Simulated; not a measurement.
# Si_Hf (0) in a 96-atom cell of HfO2 (P2_1/c)

Aim: the structure, spin and electronic states of Si_Hf in HfO2 (P2_1/c) with charge 0. The model is a cell of 96 host atoms with 1 Hf taken out and 1 Si put in.

Program: an electronic-structure code. Level of theory: plane-wave PAW DFT, r2SCAN; relaxation and single points of a defect supercell. Results are calculated unless marked as measured.

### Step 1. The structure

The cell holds 96 atoms: 31 Hf, 64 O and 1 Si. Cell: a = 10.229 Å, b = 10.363 Å, c = 10.593 Å, α = 90.0°, β = 99.5°, γ = 90.0°. It derives from HfO2 (space group P2_1/c). Nearest the centre at fractional (0.638, 0.521, 0.604): Si88 at 0.00 Å, O93 at 2.04 Å, O22 at 2.05 Å, O68 at 2.14 Å, O84 at 2.14 Å, O91 at 2.16 Å, O53 at 2.24 Å, O90 at 2.25 Å.

Screening for the image-charge correction: ε∞ = principal values (4.69, 5.07, 5.10), ε0 = principal values (14.94, 18.84, 20.97), from a response run on this crystal (DFPT, PBEsol) at that run's own cell.

The cell's shortest repeat is 10.2 Å.

### Step 2. Relaxing the atoms, r2SCAN

Each atom starts 0.05 Å or so off its site in a random direction. Forces are taken at one point at (¼, ¼, ¼).

The input, q0.relax/input.yaml:

```yaml
crystal:
  lattice:
    - [5.1147261, 0.0, 0.00439019]
    - [0.0, 5.18131446, 0.0]
    - [-0.87521973, 0.0, 5.22383692]
  atoms:
    - { symbol: Hf, position: [0.27617736, 0.45817268, 0.70826145] }
    - { symbol: Hf, position: [0.72382264, 0.95817268, 0.79173855] }
    - { symbol: Hf, position: [0.72382264, 0.54182732, 0.29173855] }
    - { symbol: Hf, position: [0.27617736, 0.04182732, 0.20826145] }
    - { symbol: O, position: [0.44799702, 0.74237159, 0.97842199] }
    - { symbol: O, position: [0.55200298, 0.24237159, 0.52157801] }
    - { symbol: O, position: [0.55200298, 0.25762841, 0.02157801] }
    - { symbol: O, position: [0.44799702, 0.75762841, 0.47842199] }
    - { symbol: O, position: [0.06994267, 0.3334755, 0.34426316] }
    - { symbol: O, position: [0.93005733, 0.8334755, 0.15573684] }
    - { symbol: O, position: [0.93005733, 0.6665245, 0.65573684] }
    - { symbol: O, position: [0.06994267, 0.1665245, 0.84426316] }
  supercell: [2, 2, 2]
  defects: [{ substitution: { at: 87, symbol: Si } }]
basis:
  ecutwfc: 500
  xc_grid: 2
hamiltonian:
  xc: r2scan
  pseudopotentials: { kind: paw, paw: { folder: soft_1 } }
kpoints:
  mp_grid: { grid: [1, 1, 1], shift: [0.25, 0.25, 0.25] }
scf:
  occupations: { method: fixed }
  max_iter: 80
output:
  forces: true
  charged_corrections:
    epsilon: [[5.04, 0.0, 0.14], [0.0, 5.07, 0.0], [0.14, 0.0, 4.75]]
    static_epsilon: [[20.65, 0.0, 1.35], [0.0, 18.84, 0.0], [1.35, 0.0, 15.26]]
relax:
  f_tol: 0.02
  max_steps: 80
  random_displacement: { amplitude: 0.05, seed: 3338 }
checkpoint:
  write: "../q0.relax.run"
  compress: false
  write_wavefunctions: true
  write_every: 100000
```

Launch:

```sh
$ dft run input.yaml --threads 5 --pin off --max-ram 37683MiB --backend cuda --events-out ev --progress --plain --runs-dir out
```

Numbers of over 12 decimals in the logs are rounded to 6 here.

What it wrote:

```text
[... repeated set-up lines and file paths are left out, and long positions are rounded to six places ...]
Engine: dft, x86_64-unknown-linux-gnu
Pseudopotentials: kind: paw
Pseudopotential: Hf, paw, valence charge 26, recommended cutoff 500 eV (meta_gga), soft_1/Hf.paw
Pseudopotential: O, paw, valence charge 6, recommended cutoff 500 eV (meta_gga), soft_1/O.paw
Pseudopotential: Si, paw, valence charge 4, recommended cutoff 500 eV (meta_gga), soft_1/Si.paw
Functional definition: r2SCAN
  parameter k0 = 0.174
  parameter k1 = 0.065
  parameter a1 = 4.9479
  exchange = r2scan_x(k0 = k0, k1 = k1, a1 = a1)
  correlation = r2scan_c
device memory: the entry about to start is reckoned to put 7.2 GiB on a device that reports 71.4 GiB free
GPU FFT provider: cuFFT
GPU libraries: cuBLAS 13.8.2, cuFFT 12.4.0, cuSOLVER 12.3.4
Crystal: 96 atoms, lattice volume = 1107.655 Å³
Basis set: ecut = 500 eV, 28081 PW (Γ), exchange–correlation on 150×160×160 points (8 copies of the dense FFT grid, shifted against one another)
Bands: 717, of which v1, the nominal top of the filled ones, is band 597 counted from 1 (596 counted from 0)
Symmetry: 1 space group operations
k-points: 1
Non-local potential: Hf, projectors of the file, l = 0: 3, l = 1: 2, l = 2: 2, l = 3: 3
Non-local potential: O, projectors of the file, l = 0: 2, l = 1: 2, l = 2: 1
Non-local potential: Si, projectors of the file, l = 0: 2, l = 1: 2, l = 2: 1
PAW form: soft (Blöchl's): semilocal exchange-correlation on the pseudo side does not see the compensation charge
PAW frozen core: Hf, regenerated for the run's functional (the file was generated under x = pbe(κ = 0.804, μ = 0.219515), c = pbe(β = 0.066725))
PAW frozen core: O, regenerated for the run's functional (the file was generated under x = pbe(κ = 0.804, μ = 0.219515), c = pbe(β = 0.066725))
PAW frozen core: Si, regenerated for the run's functional (the file was generated under x = pbe(κ = 0.804, μ = 0.219515), c = pbe(β = 0.066725))
PAW one-centre angular grid: Hf, 974 points (default); XC on 224 Gauss nodes
PAW one-centre angular grid: O, 302 points (default); XC on 160 Gauss nodes
PAW one-centre angular grid: Si, 302 points (default); XC on 160 Gauss nodes
Initial density: superposition of atomic densities (chi_scale 0.1, normalization cell, long waves kept (reshape's long-wave potential 0.45 eV rms))
Initial wavefunctions: pseudopotential atomic-orbital guess
GPU buffer pool allocated for 480000 grid points (all kernels)
GPU transforms: local potential: pruned to the plane-wave sphere, on 75×75×80; band sums: pruned to the plane-wave sphere, on 75×80×80
Functional: x = r2scan, c = r2scan; τ floored in thin density (d = 2e-4 eV/Å³)
SCF iter   1: F=—  HF=-524982.959414 eV  |F-HF|=—  |Δ(HF+E_count)|=         —  Δρ=9.30e-2  dr2=1.02e2  dr2_τ=5.32e0  ethr=3.10e-3  ⟨swp⟩=4.0  Hψ=1943  notcnv=0  defer=112
preconditioner: auto → Resta (q_TF=auto, 2.763 Å⁻¹)  ε∞=4.5  [insulator: Δε(μ)=2.339 eV  Ē_g=19.986 eV  n_scr=410 (ndim 8)  ℏωp=37.5 eV  f_vac=0.008  ε∞_Penn≈4.5]
SCF iter   2: F=—  HF=-524968.361365 eV  |F-HF|=—  |Δ(HF+E_count)|=    1.46e1  Δρ=4.63e-2  dr2=2.40e1  dr2_τ=1.52e0  ethr=3.10e-3  ⟨swp⟩=3.0  Hψ=1400  notcnv=0  defer=117
SCF iter   3: F=—  HF=-524966.087738 eV  |F-HF|=—  |Δ(HF+E_count)|=    2.27e0  Δρ=2.44e-2  dr2=5.94e0  dr2_τ=7.02e-1  ethr=2.01e-3  ⟨swp⟩=3.0  Hψ=1248  notcnv=0  defer=116
SCF iter   4: F=—  HF=-524964.750145 eV  |F-HF|=—  |Δ(HF+E_count)|=    1.34e0  Δρ=8.38e-3  dr2=5.95e-1  dr2_τ=4.89e-2  ethr=4.97e-4  ⟨swp⟩=3.0  Hψ=1399  notcnv=0  defer=118
SCF iter   5: F=—  HF=-524965.001490 eV  |F-HF|=—  |Δ(HF+E_count)|=   2.51e-1  Δρ=4.64e-3  dr2=2.16e-1  dr2_τ=2.85e-2  ethr=4.98e-5  ⟨swp⟩=3.0  Hψ=1078  notcnv=0  defer=118
SCF iter   6: F=—  HF=-524964.928837 eV  |F-HF|=—  |Δ(HF+E_count)|=   7.27e-2  Δρ=1.07e-3  dr2=1.35e-2  dr2_τ=1.28e-3  ethr=1.81e-5  ⟨swp⟩=3.0  Hψ=1200  notcnv=0  defer=118
SCF iter   7: F=—  HF=-524964.918684 eV  |F-HF|=—  |Δ(HF+E_count)|=   1.02e-2  Δρ=3.99e-4  dr2=1.81e-3  dr2_τ=1.52e-4  ethr=1.13e-6  ⟨swp⟩=2.0  Hψ=1395  notcnv=0  defer=118
SCF iter   8: F=—  HF=-524964.926520 eV  |F-HF|=—  |Δ(HF+E_count)|=   7.84e-3  Δρ=3.61e-4  dr2=1.13e-3  dr2_τ=1.47e-4  ethr=1.52e-7  ⟨swp⟩=2.0  Hψ=1199  notcnv=0  defer=118
SCF iter   9: F=—  HF=-524964.926196 eV  |F-HF|=—  |Δ(HF+E_count)|=   3.24e-4  Δρ=6.43e-5  dr2=3.81e-5  dr2_τ=4.67e-6  ethr=9.44e-8  ⟨swp⟩=2.0  Hψ=1181  notcnv=0  defer=117
SCF iter  10: F=—  HF=-524964.926211 eV  |F-HF|=—  |Δ(HF+E_count)|=   1.47e-5  Δρ=3.35e-5  dr2=1.14e-5  dr2_τ=1.34e-6  ethr=8.38e-10  ⟨swp⟩=5.0  Hψ=2915  notcnv=0
SCF iter  11: F=-524964.926208 eV  HF=-524964.926208 eV  |F-HF|=2.47e-7  |Δ(HF+E_count)|=   2.02e-6  Δρ=1.44e-5  dr2=1.89e-6  dr2_τ=1.95e-7  ethr=8.38e-10  ⟨swp⟩=4.0  Hψ=2400  notcnv=0
SCF 1 converged in 11 iterations: F = -524964.926208 eV  dr2 = 1.89e-6
  greatest PAW one-centre occupation: 0.999 electrons in one spin orbital (limit 2), on the Hf atom at site 13 (counted from 0), in its partial waves of l = 3
relax step   1: F+E_penalty+E_count = -524964.92620824 eV  Δ(F+E_penalty+E_count) = +0.000e0 eV  max|allowed force component| = 2.381e0 eV/Å  Δτ_max = 0.0000 Å  (11 SCF iters, dr2 threshold 1.00e-5 eV, accepted)
[... the SCF cycles and remarks between the steps are left out from here to the last step ...]
relax step   2: F+E_penalty+E_count = -524967.38332533 eV  Δ(F+E_penalty+E_count) = -2.457e0 eV  max|allowed force component| = 1.923e0 eV/Å  Δτ_max = 0.1968 Å  (7 SCF iters, dr2 threshold 1.00e-4 eV, accepted)
relax step   3: F+E_penalty+E_count = -524968.62509491 eV  Δ(F+E_penalty+E_count) = -1.242e0 eV  max|allowed force component| = 1.351e0 eV/Å  Δτ_max = 0.2000 Å  (6 SCF iters, dr2 threshold 1.00e-4 eV, accepted)
relax step   4: F+E_penalty+E_count = -524969.25498731 eV  Δ(F+E_penalty+E_count) = -6.299e-1 eV  max|allowed force component| = 5.508e-1 eV/Å  Δτ_max = 0.1951 Å  (6 SCF iters, dr2 threshold 1.00e-4 eV, accepted)
relax step   5: F+E_penalty+E_count = -524969.47741658 eV  Δ(F+E_penalty+E_count) = -2.224e-1 eV  max|allowed force component| = 2.764e-1 eV/Å  Δτ_max = 0.2000 Å  (7 SCF iters, dr2 threshold 5.04e-5 eV, accepted)
relax step   6: F+E_penalty+E_count = -524969.53881079 eV  Δ(F+E_penalty+E_count) = -6.139e-2 eV  max|allowed force component| = 2.928e-1 eV/Å  Δτ_max = 0.1370 Å  (7 SCF iters, dr2 threshold 1.27e-5 eV, accepted)
relax step   7: F+E_penalty+E_count = -524969.55671783 eV  Δ(F+E_penalty+E_count) = -1.791e-2 eV  max|allowed force component| = 1.717e-1 eV/Å  Δτ_max = 0.0603 Å  (6 SCF iters, dr2 threshold 2.16e-5 eV, accepted)
relax step   8: F+E_penalty+E_count = -524969.56789420 eV  Δ(F+E_penalty+E_count) = -1.118e-2 eV  max|allowed force component| = 5.707e-2 eV/Å  Δτ_max = 0.0341 Å  (6 SCF iters, dr2 threshold 1.01e-5 eV, accepted)
SCF iter   1: F=—  HF=-524969.559530 eV  |F-HF|=—  |Δ(HF+E_count)|=         —  Δρ=4.55e-4  dr2=1.17e-3  dr2_τ=1.50e-2  ethr=1.19e-6  ⟨swp⟩=4.0  Hψ=1549  notcnv=0  defer=118
SCF iter   2: F=—  HF=-524969.561523 eV  |F-HF|=—  |Δ(HF+E_count)|=   1.99e-3  Δρ=2.29e-4  dr2=2.60e-4  dr2_τ=2.89e-5  ethr=9.79e-8  ⟨swp⟩=2.0  Hψ=1393  notcnv=0  defer=118
SCF iter   3: F=—  HF=-524969.561418 eV  |F-HF|=—  |Δ(HF+E_count)|=   1.05e-4  Δρ=6.53e-5  dr2=2.24e-5  dr2_τ=3.18e-6  ethr=2.18e-8  ⟨swp⟩=2.0  Hψ=1196  notcnv=0  defer=111
SCF iter   4: F=—  HF=-524969.568449 eV  |F-HF|=—  |Δ(HF+E_count)|=   7.03e-3  Δρ=2.53e-5  dr2=4.89e-6  dr2_τ=6.71e-7  ethr=1.87e-9  ⟨swp⟩=2.0  Hψ=1201  notcnv=0  defer=111
SCF iter   5: F=—  HF=-524969.568448 eV  |F-HF|=—  |Δ(HF+E_count)|=   1.19e-6  Δρ=7.27e-6  dr2=4.73e-7  dr2_τ=7.05e-8  ethr=4.09e-10  ⟨swp⟩=3.0  Hψ=1423  notcnv=0  defer=111
SCF iter   6: F=—  HF=-524969.568448 eV  |F-HF|=—  |Δ(HF+E_count)|=   1.26e-7  Δρ=4.42e-6  dr2=1.44e-7  dr2_τ=1.27e-8  ethr=8.38e-12  ⟨swp⟩=5.0  Hψ=2890  notcnv=0
SCF iter   7: F=-524969.568448 eV  HF=-524969.568448 eV  |F-HF|=5.82e-10  |Δ(HF+E_count)|=   5.02e-8  Δρ=2.05e-6  dr2=3.37e-8  dr2_τ=4.74e-9  ethr=8.38e-12  ⟨swp⟩=4.0  Hψ=2511  notcnv=0
SCF 9 converged in 7 iterations: F = -524969.568448 eV  dr2 = 3.37e-8
relax step   9: F+E_penalty+E_count = -524969.56844804 eV  Δ(F+E_penalty+E_count) = -5.538e-4 eV  max|allowed force component| = 1.636e-2 eV/Å  Δτ_max = 0.0081 Å  (7 SCF iters, accepted)
NSCF: frozen V_eff on 1 k-points
the band table was solved once a step of the walk had ended and its energy, with any forces and stress, was formed, with the checks that follow a solve (3080 applications of the Hamiltonian). They found nothing against the state; [...]
iter 1 solved again at ethr=2.81e-12 eV; its pass at ethr=3.10e-3 eV (dr2=3.36e-8 eV) is discarded
SCF iter   1: F=—  HF=-524969.568448 eV  |F-HF|=—  |Δ(HF+E_count)|=         —  Δρ=2.05e-6  dr2=3.37e-8  dr2_τ=4.74e-9  ethr=2.81e-12  ⟨swp⟩=2.0  Hψ=2587  notcnv=0
SCF iter   2: F=-524969.568448 eV  HF=-524969.568448 eV  |F-HF|=3.26e-9  |Δ(HF+E_count)|=   6.05e-9  Δρ=1.01e-6  dr2=1.02e-8  dr2_τ=6.85e-10  ethr=2.81e-12  ⟨swp⟩=4.0  Hψ=2146  notcnv=0
SCF 10 converged in 2 iterations: F = -524969.568448 eV  dr2 = 1.02e-8
NSCF: frozen V_eff on 1 k-points
the band table was solved once a step of the walk had ended and its energy, with any forces and stress, was formed, with the checks that follow a solve (2202 applications of the Hamiltonian). They found nothing against the state; [...]
SCF converged after 2 iterations
Free energy (F): -524969.568448 eV
Harris-Foulkes:  -524969.568448 eV  (|F-HF|=3.26e-9)
Internal energy: -524969.568448 eV  (E = F + TS)
E sigma→0 (E₀):  -524969.568448 eV
Fermi energy:    12.331102 eV
--- Per-component energies (eV) ---
  E_band       = -2411.514852
  E_kinetic    = 23497.579073
  E_local      = -233188.028540  (includes V_loc(G=0)·N_el)
  E_nonlocal   = 5228.191354
  E_hartree    = 110759.458104
  E_xc         = -12431.084147
  E_vxc        = -15316.565440  (∫ρ·V_xc dr)
  E_paw        = -250497.272359  (= ΣΔE_a)
  E_vpaw       = -5001.164301  (= ΣTr[D̂ρ^β])
  E_aug_tail   = 0.019666  (compensation charges beyond the density's cutoff)
  E_vtau       = 849.537417  (kinetic-family band-sum trace: ∫τ·v_τ [+ j·A + Jᵃ·Aᵃ] dr)
  E_ewald      = -168346.279111
  E_core_change = 7.847513  (= ΣΔE_core)
  E_smearing   = -0.000000  (= −TS)
  E_closure    = -0.000000  (closes the sum)
  Σ components = -524969.568448   (vs F -524969.568448, Δ=0.00e0)
--- Forces (eV/Å), atoms counted from 1 ---
  atom   1  Hf     0.00724089     0.00022523     0.00532903
  atom   2  Hf     0.00114275    -0.00268928     0.00383258
  [... 19 atoms left out ...]
  atom  22  O      0.00164625     0.00254451    -0.00445259
  [... 30 atoms left out ...]
  atom  53  O      0.00792908     0.00108435     0.00081490
  [... 14 atoms left out ...]
  atom  68  O     -0.00328099    -0.00279587     0.00870766
  [... 15 atoms left out ...]
  atom  84  O     -0.00522055    -0.00071692    -0.00107958
  atom  85  Hf    -0.00302825     0.00015111    -0.00032653
  [... 2 atoms left out ...]
  atom  88  Si     0.00771468     0.00712356     0.00545578
  [... 1 atom left out ...]
  atom  90  O      0.00359403    -0.00559047     0.00113471
  atom  91  O     -0.00395264    -0.01634892     0.00152257
  [... 1 atom left out ...]
  atom  93  O      0.00179939    -0.00472093    -0.00591856
  [... 3 atoms left out ...]
  max |Σ_I F_I| component: 5.79e-4 eV/Å
--- Band table (eV) ---
  k-point 0: bands = ["-49.8606", "-49.7749", "-49.7529", "-49.7106", [... 709 left out ...] "21.5423", "21.5903", "21.6437", "21.7029"]
--- Relaxed structure (9 steps of the walk, 9 accepted, 0 SCFs on fresh bases) ---
  F+E_penalty+E_count = -524969.56844804 eV   max|allowed force component| = 1.636e-2 eV/Å
  atoms:
    - { symbol: Hf, position: [0.137434, 0.227584, 0.353285] }
    - { symbol: Hf, position: [0.361326, 0.475810, 0.393829] }
    [... 19 atoms left out ...]
    - { symbol: O, position: [0.476974, 0.419322, 0.577641] }
    [... 30 atoms left out ...]
    - { symbol: O, position: [0.727911, 0.361119, 0.477865] }
    [... 14 atoms left out ...]
    - { symbol: O, position: [0.715345, 0.423167, 0.709495] }
    [... 15 atoms left out ...]
    - { symbol: O, position: [0.536475, 0.577086, 0.436822] }
    - { symbol: Hf, position: [0.640975, 0.726982, 0.859393] }
    [... 2 atoms left out ...]
    - { symbol: Si, position: [0.613652, 0.524806, 0.593826] }
    [... 1 atom left out ...]
    - { symbol: O, position: [0.798101, 0.650660, 0.790902] }
    - { symbol: O, position: [0.754674, 0.612145, 0.536795] }
    [... 1 atom left out ...]
    - { symbol: O, position: [0.549689, 0.648580, 0.672963] }
    [... 3 atoms left out ...]
```

The job ended after 26 s (1 × NVIDIA H100 80GB HBM3 with 5 threads of AMD EPYC 7R13 (Zen 3), shared host; peak memory 2.7 GiB).

Relaxation path:

```tsv
step	energy less that of the first step (eV)	largest force component (eV/Å)
1	0.0000	2.3808
2	-2.4571	1.9230
3	-3.6989	1.3515
4	-4.3288	0.5508
5	-4.5512	0.2764
6	-4.6126	0.2928
7	-4.6305	0.1717
8	-4.6417	0.0571
9	-4.6422	0.0164
```

The atoms that moved most (Å, from the sites as typed, ahead of the random displacement, the mean shift of all atoms taken out):

```tsv
atom	dx	dy	dz	length
O68	-0.033	0.460	-0.311	0.556
O90	0.176	0.306	0.314	0.473
O91	-0.261	-0.172	0.271	0.414
Si88	-0.229	0.041	-0.108	0.256
O93	0.152	-0.188	0.009	0.242
O53	0.063	-0.104	-0.119	0.170
O84	-0.007	-0.064	0.153	0.166
O95	0.095	0.129	-0.041	0.165
```

The largest force component ends at 0.0164 eV/Å, within the tolerance of 0.02 eV/Å. The energy fell by 4.64 eV, counted from the randomly displaced start.

Neighbours of Si88 at the end:

```tsv
atom	distance (Å)
O93	1.719
O22	1.761
O84	1.803
O68	1.809
O91	1.885
O53	2.495
O90	2.885
Hf2	3.100
```

(Continued in part 2 of 2.)

[Logs are printed without paths, hosts, clocks, repeated set-up lines and the standing remarks that a program may print on its own settings, such as how far it seeks lower states.]

[Hosts, paths, dates, database ids (printed as entryN), source tags and the programs' standing remarks are cut or masked in the printed files.]

[A defect's name tells the site on which it was built; relaxed atoms can leave that site.]

[For some hosts the program warned that the k-mesh of the response run may be too coarse for force constants and the static dielectric constant; such warnings are not shown here.]
